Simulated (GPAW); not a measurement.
# NaScSe2 (R-3m): the Se K absorption edge, part 2 of 3

Aim: the near-edge shape at the Se K edge of NaScSe2 (R-3m), and what the core hole does to it.

GPAW 26.7.0; X-ray absorption from dipole matrix elements to empty bands, plane-wave PAW PBE.

So far. Step 2 (The field without a hole): The mesh shows a gap of 1.30 eV, so the hole is first treated in a charged cell, without the excited electron. Step 3 (Spectrum without a core hole, Se atom 1): Main maxima below 30 eV (height): 2.6 eV (0.89), 7.6 eV (1.66), 12.8 eV (1.18), 21.0 eV (1.24) and 29.8 eV (1.35). A K edge sees empty p states; the first features are Se p mixed into the empty d states of the Sc neighbours, and the broad ones above probably into the cations' higher empty bands.

## (5) Spectrum with FCH, Se atom 1

The holes are 6.8 Å apart. In GPAW the data set carries the hole's charge, so charge=0 means a charged cell and charge=-1 a neutral one. The excited electron is left out and a uniform background balances the charge. After the field has converged, empty bands are computed with the density fixed and the dipole matrix elements are summed.

xas.py reads:

```python
import numpy as np
from ase import Atoms
from ase.parallel import parprint, paropen
from gpaw import GPAW, PW, FermiDirac, Mixer, MixerDif, setup_paths
from gpaw.test import gen
setup_paths.insert(0, '.')
gen('Se', name='fch1s', xcname='PBE', corehole=(1, 0, 1), write_xml=True)
from gpaw.mpi import world
world.barrier()

atoms = Atoms('Se6Sc3Na3',
    cell=[[0, 6.7880802, 0],
     [5.8786499, 3.3940401, 0],
     [-1.95954997, -1.1313467, -6.90267]],
    scaled_positions=[[0, 0.23958, 0.71874],
     [0.33333333, 0.57291333, 0.71874],
     [0.66666667, 0.90624667, 0.71874],
     [0, 0.76042, 0.28126],
     [0.33333333, 0.09375333, 0.28126],
     [0.66666667, 0.42708667, 0.28126],
     [0, 0.5, 0.5],
     [0.33333333, 0.83333333, 0.5],
     [0.66666667, 0.16666667, 0.5],
     [0, 0, 0],
     [0.33333333, 0.33333333, 0],
     [0.66666667, 0.66666667, 0]],
    pbc=True)
atoms.calc = calc = GPAW(legacy_gpaw=True, mode=PW(500, force_complex_dtype=True), xc='PBE', setups={0: 'fch1s'},
    kpts={'size': (3, 3, 2), 'gamma': True}, occupations=FermiDirac(0.02),
    charge=0, mixer=Mixer(0.1, 5, 50), maxiter=150,
    convergence={'density': 0.0001, 'eigenstates': 1e-6}, txt='scf.txt')
energy = atoms.get_potential_energy() + calc.get_reference_energy()
ef = calc.get_fermi_level()
out = dict(energy=energy, fermi=ef, forces=atoms.get_forces().tolist())
parprint(f'all-electron energy {energy:.4f} eV, Fermi level {ef:.4f} eV')
ev = np.array([[calc.get_eigenvalues(k, s) for k in range(len(calc.get_ibz_k_points()))] for s in range(calc.get_number_of_spins())])
out['homo'], out['lumo'], out['counts'] = ev[ev < ef].max(), ev[ev > ef].min(), sorted(set((ev < ef).sum((0, 2)).tolist()))
out['filled'] = (ev[:, 0] < ef).sum(1).tolist()

from ase.units import Ha
from gpaw.xas import dipole_matrix_elements
nb = int(calc.get_number_of_electrons() / 2) + 181
top, nb = nb, nb + 8 + nb // 12
nscf = calc.fixed_density(kpts={'size': (3, 3, 2), 'gamma': True}, nbands=nb,
    convergence={'bands': top, 'eigenstates': 5e-3}, maxiter=60, txt='nscf.txt')
cell = atoms.cell.array
ops = [cell.T @ U.T @ np.linalg.inv(cell.T) for U in nscf.wfs.kd.symmetry.op_scc]
filled = [45]  # bands filled in the ground state, by spin
E = np.arange(-6, 34, 0.1)
fwhm = np.interp(E, [4, 25], [2.33, 3.5])
Y, X, zero, highest = 0, 0, 1e9, 1e9
for spin in range(nscf.get_number_of_spins()):
    wfs = nscf.wfs
    mine = wfs.bd.get_slice()  # this rank's bands
    A = dipole_matrix_elements(wfs.setups[0])
    eps = np.zeros((wfs.kd.nibzkpts, nb))
    d = np.zeros((3, A.shape[1], wfs.kd.nibzkpts, nb), complex)
    for kpt in wfs.kpt_u:
        if kpt.s == spin and 0 in kpt.P_ani:
            eps[kpt.k, mine] = kpt.eps_n * Ha
            d[:, :, kpt.k, mine] = (kpt.weight * wfs.nspins / 2) ** 0.5 * np.inner(A, kpt.P_ani[0])
    world.sum(eps)
    world.sum(d)
    T = np.einsum('amkn,bmkn->abkn', d, d.conj()).real
    T = sum(np.einsum('ai,ijkn,bj->abkn', R, T, R) for R in ops) / len(ops)
    empty = np.ones_like(eps, bool) & (np.arange(nb) >= filled[spin])
    zero, highest = min(zero, eps[empty].min()), min(highest, eps[:, top - 1].min())
    lines = [(eps, T, empty)] if spin == 0 else lines + [(eps, T, empty)]
for eps, T, empty in lines:
    f = np.einsum('aakn->akn', T).reshape(3, -1)
    x = eps.ravel() - zero
    w = np.interp(x, E, fwhm) / 2.35482
    g = np.exp(-0.5 * ((E[:, None] - x) / w) ** 2) / (w * (2 * np.pi) ** 0.5)
    Y = Y + (f * empty.ravel()) @ g.T
    X = X + (f * ~empty.ravel()) @ g.T
out.update(E=E.round(2).tolist(), xas=Y.tolist(), xes=X.tolist(), zero=zero, valid=highest - zero, nk=len(eps), nb=nb)
for i in range(0, len(E), 10):
    parprint(f'{E[i]:7.2f}', *(f'{v:10.3e}' for v in Y[:, i]))
import json
with paropen('out.json', 'w') as f:
    json.dump(out, f)
```

Run with:

```console
OMP_NUM_THREADS=1 mpirun -n 4 gpaw python xas.py
```

Numbers of over 12 decimals in the logs are rounded to 6 here.

Output:

```text
Input parameters:
  convergence: {density: 0.0001,
                eigenstates: 1e-06}
  kpts: {gamma: True,
         size: (3, 3, 2)}
  maxiter: 150
  mixer: {backend: pulay,
          beta: 0.1,
          method: separate,
          nmaxold: 5,
          weight: 50}
  mode: {ecut: 500.0,
         force_complex_dtype: True,
         name: pw}
  occupations: {fixmagmom: False,
                name: fermi-dirac,
                width: 0.02}
  setups: {0: fch1s}
  xc: PBE

Initialize ...

[... PAW data sets ...]

Reference energy: -459540.366728  # eV

Spin-paired calculation

[... convergence settings ...]
Symmetries present (total): 1
  [... symmetry matrices ...]

18 k-points: 3 x 3 x 2 Monkhorst-Pack grid + [0.000000,0.000000,1/4]
10 k-points in the irreducible part of the Brillouin zone
       k-points in crystal coordinates                weights
   0:     0.00000000    0.00000000    0.00000000          1/18
   1:     0.00000000    0.00000000    0.50000000          1/18
   2:     0.00000000    0.33333333    0.00000000          2/18
   3:     0.00000000    0.33333333    0.50000000          2/18
   4:     0.33333333   -0.33333333    0.00000000          2/18
   5:     0.33333333   -0.33333333    0.50000000          2/18
   6:     0.33333333    0.00000000    0.00000000          2/18
   7:     0.33333333    0.00000000    0.50000000          2/18
   8:     0.33333333    0.33333333    0.00000000          2/18
   9:     0.33333333    0.33333333    0.50000000          2/18

Wave functions: Plane wave expansion
  Cutoff energy: 500.000 eV
  Number of coefficients (min, max): 6976, 7024
  Pulay-stress correction: 0.000000 eV/Ang^3 (de/decut=0.000000)
  Using FFTW library
  Wavefunction extrapolation:
    Improved wavefunction reuse through dual PAW basis

Occupation numbers: Fermi-Dirac:
  width: 0.0200  # eV

Eigensolver
   Davidson(niter=2)

Densities:
  Coarse grid: 36*36*40 grid
  Fine grid: 72*72*80 grid
  Total Charge: 1.000000

Density mixing:
  Method: separate
  Backend: pulay
  Linear mixing parameter: 0.1
  old densities: 5
  Width of damping distribution: 1.1
  Damping of long wavelength oscillations: 50

[... Hamiltonian set-up ...]
Number of atoms: 12
Number of atomic orbitals: 84
Number of bands in calculation: 58
Number of valence electrons: 90
Bands to converge: occupied

... initialized

Initializing position-dependent things.

Density initialized from atomic densities
Creating initial wave functions:
  58 bands from LCAO basis set

                     Na

              Na
               Se
       Na
         Sec      Sec
                     Se

             Sce

       Se

Atomic positions and initial magnetic moments

Positions:
   0 Se    -0.000000   -0.000000   -4.961225    ( 0.0000,  0.0000,  0.0000)
   1 Se     1.959550    3.394040   -4.961225    ( 0.0000,  0.0000,  0.0000)
   2 Se     3.919100    6.788080   -4.961225    ( 0.0000,  0.0000,  0.0000)
   3 Se     3.919100    2.262693   -1.941445    ( 0.0000,  0.0000,  0.0000)
   4 Se    -0.000000    2.262693   -1.941445    ( 0.0000,  0.0000,  0.0000)
   5 Se     1.959550    5.656734   -1.941445    ( 0.0000,  0.0000,  0.0000)
   6 Sc     1.959550    1.131347   -3.451335    ( 0.0000,  0.0000,  0.0000)
   7 Sc     3.919100    4.525387   -3.451335    ( 0.0000,  0.0000,  0.0000)
   8 Sc     0.000000    4.525387   -3.451335    ( 0.0000,  0.0000,  0.0000)
   9 Na     0.000000    0.000000    0.000000    ( 0.0000,  0.0000,  0.0000)
  10 Na     1.959550    3.394040    0.000000    ( 0.0000,  0.0000,  0.0000)
  11 Na     3.919100    6.788080    0.000000    ( 0.0000,  0.0000,  0.0000)

Unit cell:
           periodic     x           y           z      points  spacing
  1. axis:    yes    0.000000    6.788080    0.000000    36     0.1633
  2. axis:    yes    5.878650    3.394040    0.000000    36     0.1571
  3. axis:    yes   -1.959550   -1.131347   -6.902670    40     0.1726

  Lengths:   6.788080   6.788080   7.264065
  Angles:  108.149130  98.960046  60.000000

Effective grid spacing dv^(1/3) = 0.1745

iter:   1   -75.463969
iter:   2   -74.838173   -0.71  -1.23
iter:   3   -73.598146   -0.64  -1.29
iter:   4   -73.652992   -1.43  -1.56
iter:   5   -73.867290   -1.48  -1.58
iter:   6   -73.774910   -1.45  -1.86
iter:   7   -73.735551   -1.79  -2.09
iter:   8   -73.723925   -2.44  -2.30
iter:   9   -73.720769c  -3.12  -2.64
iter:  10   -73.718993c  -3.22  -2.74
iter:  11   -73.718414c  -4.06  -3.04
iter:  12   -73.718527c  -4.42  -3.17
iter:  13   -73.718395c  -4.70  -3.30
iter:  14   -73.718395c  -5.39  -3.56
iter:  15   -73.718397c  -5.38  -3.62
iter:  16   -73.718387c  -5.48  -3.81
iter:  17   -73.718385c  -6.38c -4.07c

Converged after 17 iterations.

Dipole moment: (-0.487434, -0.281420, -0.380540) |e|*Ang

Energy contributions relative to reference atoms: (reference = -459540.366728)

Kinetic:        +58.065676
Potential:      -77.626222
External:        +0.000000
XC:             -54.262383
Entropy (-ST):   -0.000000
Local:           +0.104543
SIC:             +0.000000
--------------------------
Free energy:    -73.718385
Extrapolated:   -73.718385

Showing only first 2 kpts
 Kpt  Band  Eigenvalues  Occupancy
  0    43      4.11587    2.00000
  0    44      4.13287    2.00000
  0    45      6.16023    0.00000
  0    46      6.16212    0.00000

  1    43      4.03659    2.00000
  1    44      4.04999    2.00000
  1    45      6.16941    0.00000
[...]
Fermi level: 4.99604

Gap: 1.544 eV
Transition (v -> c):
  (s=0, k=0, n=44, [0.00, 0.00, 0.00]) -> (s=0, k=5, n=45, [0.33, -0.33, 0.50])
Direct/indirect transitions are different
Direct gap: 1.978 eV
Transition at: (s=0, k=6, n=44, [0.33, 0.00, 0.00])

Forces in eV/Ang:
  0 Se    0.00197    0.00113   -0.64228
  1 Se   -0.00227    0.00643   -0.09246
  2 Se    0.00443   -0.00516   -0.09246
  3 Se    0.00977    0.00564   -0.24473
  4 Se    0.01877   -0.05091   -0.24033
  5 Se   -0.03469    0.04170   -0.24033
  6 Sc    0.81476    0.47040    0.68891
  7 Sc   -0.81317    0.47112    0.69679
  8 Sc    0.00141   -0.93979    0.69677
  9 Na   -0.16784   -0.09690   -0.17149
 10 Na   -0.00072    0.19473   -0.17525
 11 Na    0.16828   -0.09799   -0.17525
Scalar-relativistic atomic PBE calculation for Se (Selenium, Z=34)
Core hole in 1s state (1s occupation: 1.0)
600 radial gridpoints.
|------------------------------------------------|
|------------------------------------------------|
[... the atom generator's iteration count ...]

Energy contributions:
-------------------------
Kinetic:    +1995.332652
XC:           -77.338929
Potential:  -3880.415820
-------------------------
Total:      -1962.422097

state      eigenvalue         ekin         rmax
-----------------------------------------------
1s^1.0 :  -474.645999   596.265971        0.029
2s^2.0 :   -62.888667   119.745014        0.161
2p^6.0 :   -56.461753   117.818727        0.128
3s^2.0 :    -8.979962    28.652734        0.489
3p^6.0 :    -6.776424    26.375695        0.482
3d^10.0:    -2.889029    21.572423        0.430
4s^2.0 :    -1.099374     4.413458        1.422
4p^4.0 :    -0.643622     3.138376        1.627
-----------------------------------------------
(units: Bohr and Hartree)

Generating PAW setup
Kinetic energy of the core from tauc = 1996.400626
Cutoffs:
rc(s)=1.600
rc(p)=1.900
rc(d)=1.600
rc(vbar)=1.440
rc(comp)=1.600
rc(nct)=1.900

Kinetic energy of the core states: 1973.952231
Charge: 1.0
Core electrons: 27.0
Valence electrons: 6.0
Pseudo-core charge: 0.683671
Shape function alpha=3.906
Pseudo-electron charge 7.110734
state    eigenvalue         norm
--------------------------------
4s(2) :    -1.099374     1.141074
*s    :    -0.099374
4p(4) :    -0.643622     1.036229
*p    :     0.356378
*d    :     0.000000
--------------------------------

Diagonalizing with gridspacing h=0.050

state   all-electron     PAW
-------------------------------
4s:      -1.099374    -1.100023
4p:      -0.643622    -0.644201
*d:                   -0.133486
*f:                   -0.018142
-------------------------------
all-electron energy -459614.0851 eV, Fermi level 4.9960 eV
[...]
31.00  8.919e-08  9.104e-08  9.012e-08
  32.00  9.047e-08  9.294e-08  9.855e-08
  33.00  9.258e-08  9.393e-08  9.956e-08
```

It took 99 s on 4 MPI ranks of Intel Xeon Platinum 8488C (Sapphire Rapids), shared host; peak memory 0.41 GiB; 6.6 min of CPU time.

The Se K spectrum, Se atom 1, full core hole (charged cell) (energy from the lowest empty level; intensity scaled to a mean of 1 over the first 20 eV; polarised curves are means over the symmetry-equivalent atoms):

```tsv
E (eV)	isotropic	ε ⊥ c	ε ∥ c
-2.0	0.01	0.01	0.01
-1.5	0.03	0.03	0.04
-1.0	0.08	0.07	0.09
-0.5	0.17	0.17	0.17
0.0	0.30	0.31	0.29
0.5	0.47	0.50	0.41
1.0	0.64	0.69	0.53
1.5	0.77	0.84	0.63
2.0	0.82	0.89	0.69
2.5	0.81	0.83	0.75
3.0	0.77	0.74	0.83
3.5	0.79	0.70	0.97
4.0	0.89	0.76	1.16
4.5	1.05	0.90	1.34
5.0	1.20	1.08	1.43
5.5	1.32	1.27	1.42
6.0	1.41	1.44	1.34
6.5	1.48	1.59	1.26
7.0	1.53	1.69	1.20
7.5	1.54	1.71	1.19
8.0	1.50	1.65	1.20
8.5	1.40	1.50	1.21
9.0	1.28	1.32	1.18
9.5	1.14	1.15	1.13
10.0	1.03	1.01	1.07
10.5	0.96	0.93	1.02
11.0	0.92	0.88	0.99
11.5	0.91	0.86	1.00
12.0	0.91	0.85	1.02
12.5	0.90	0.83	1.05
13.0	0.89	0.80	1.06
13.5	0.86	0.77	1.05
14.0	0.84	0.75	1.03
14.5	0.84	0.75	1.01
15.0	0.86	0.79	1.00
15.5	0.89	0.84	1.00
16.0	0.93	0.91	0.98
16.5	0.96	0.96	0.94
17.0	0.96	1.00	0.90
17.5	0.96	1.01	0.86
18.0	0.95	0.99	0.85
18.5	0.94	0.97	0.87
19.0	0.94	0.96	0.91
19.5	0.95	0.96	0.94
20.0	0.97	0.98	0.95
20.5	0.99	1.00	0.95
21.0	0.99	1.01	0.93
21.5	0.97	1.00	0.91
22.0	0.95	0.98	0.89
22.5	0.94	0.96	0.89
23.0	0.93	0.94	0.91
23.5	0.94	0.95	0.92
24.0	0.95	0.96	0.94
24.5	0.97	0.98	0.96
25.0	0.99	0.99	0.98
25.5	1.00	1.00	0.99
26.0	1.01	1.01	1.00
26.5	1.02	1.03	1.01
27.0	1.04	1.05	1.00
27.5	1.06	1.09	0.99
28.0	1.08	1.13	0.98
28.5	1.10	1.16	0.96
29.0	1.10	1.17	0.96
29.5	1.09	1.16	0.96
30.0	1.08	1.13	0.99
30.5	1.08	1.10	1.03
31.0	1.09	1.09	1.09
31.5	1.11	1.09	1.15
32.0	1.14	1.11	1.19
```

Main maxima below 30 eV (height): 2.2 eV (0.82), 7.4 eV (1.54), 17.0 eV (0.96) and 20.8 eV (0.99). 

## (6) Spectrum with XCH, Se atom 1

The holes are 6.8 Å apart. In GPAW the data set carries the hole's charge, so charge=0 means a charged cell and charge=-1 a neutral one. The excited electron is kept in the cell, where it fills the lowest empty states and screens the hole. After the field has converged, empty bands are computed with the density fixed and the dipole matrix elements are summed.

Changed against the first core-hole run: core hole to XCH, with the smearing that suits a partly filled band.

Edit xas.py of step 5 so:

```diff
@@ -28,4 +28,4 @@
 atoms.calc = calc = GPAW(legacy_gpaw=True, mode=PW(500, force_complex_dtype=True), xc='PBE', setups={0: 'fch1s'},
-    kpts={'size': (3, 3, 2), 'gamma': True}, occupations=FermiDirac(0.02),
-    charge=0, mixer=Mixer(0.1, 5, 50), maxiter=150,
+    kpts={'size': (3, 3, 2), 'gamma': True}, occupations=FermiDirac(0.04),
+    charge=-1, mixer=Mixer(0.1, 5, 50), maxiter=150,
     convergence={'density': 0.0001, 'eigenstates': 1e-6}, txt='scf.txt')
```

Output:

```text
Input parameters:
  charge: -1
  convergence: {density: 0.0001,
                eigenstates: 1e-06}
  kpts: {gamma: True,
         size: (3, 3, 2)}
  maxiter: 150
  mixer: {backend: pulay,
          beta: 0.1,
          method: separate,
          nmaxold: 5,
          weight: 50}
  mode: {ecut: 500.0,
         force_complex_dtype: True,
         name: pw}
  occupations: {fixmagmom: False,
[...]
*p    :     0.356378
*d    :     0.000000
--------------------------------

Diagonalizing with gridspacing h=0.050

state   all-electron     PAW
-------------------------------
4s:      -1.099374    -1.100023
4p:      -0.643622    -0.644201
*d:                   -0.133486
*f:                   -0.018142
-------------------------------
all-electron energy -459608.2577 eV, Fermi level 5.9704 eV
[...]
32.00  9.188e-08  9.416e-08  1.002e-07
  33.00  9.276e-08  9.354e-08  9.917e-08
[key lines of the parts left out:]
Converged after 17 iterations.
Dipole moment: (-0.503087, -0.290457, -0.411985) |e|*Ang
Free energy:    -67.910711
Fermi level: 5.97042
```

Run time: 99 s. Hardware: 4 MPI ranks; peak memory 0.41 GiB.

[end of part 2 of 3]

[Banner, clock and machine lines of the logs are left out without a mark of their own.]

[Logs are printed without paths, hosts, clocks, repeated set-up lines and the standing remarks that a program may print on its own settings, such as how far it seeks lower states.]

[Hosts, paths, dates, database ids (printed as entryN), source tags and the programs' standing remarks are cut or masked in the printed files.]

[Lists of maxima count a maximum above −3 eV only where it reaches 4 % of the highest in the window and stands out from its surroundings by 2 % of it (1.5 % where it reaches 55 %); shoulders and weaker maxima are passed over, and of the rest the first, up to two pre-edge ones and the few strongest are named.]
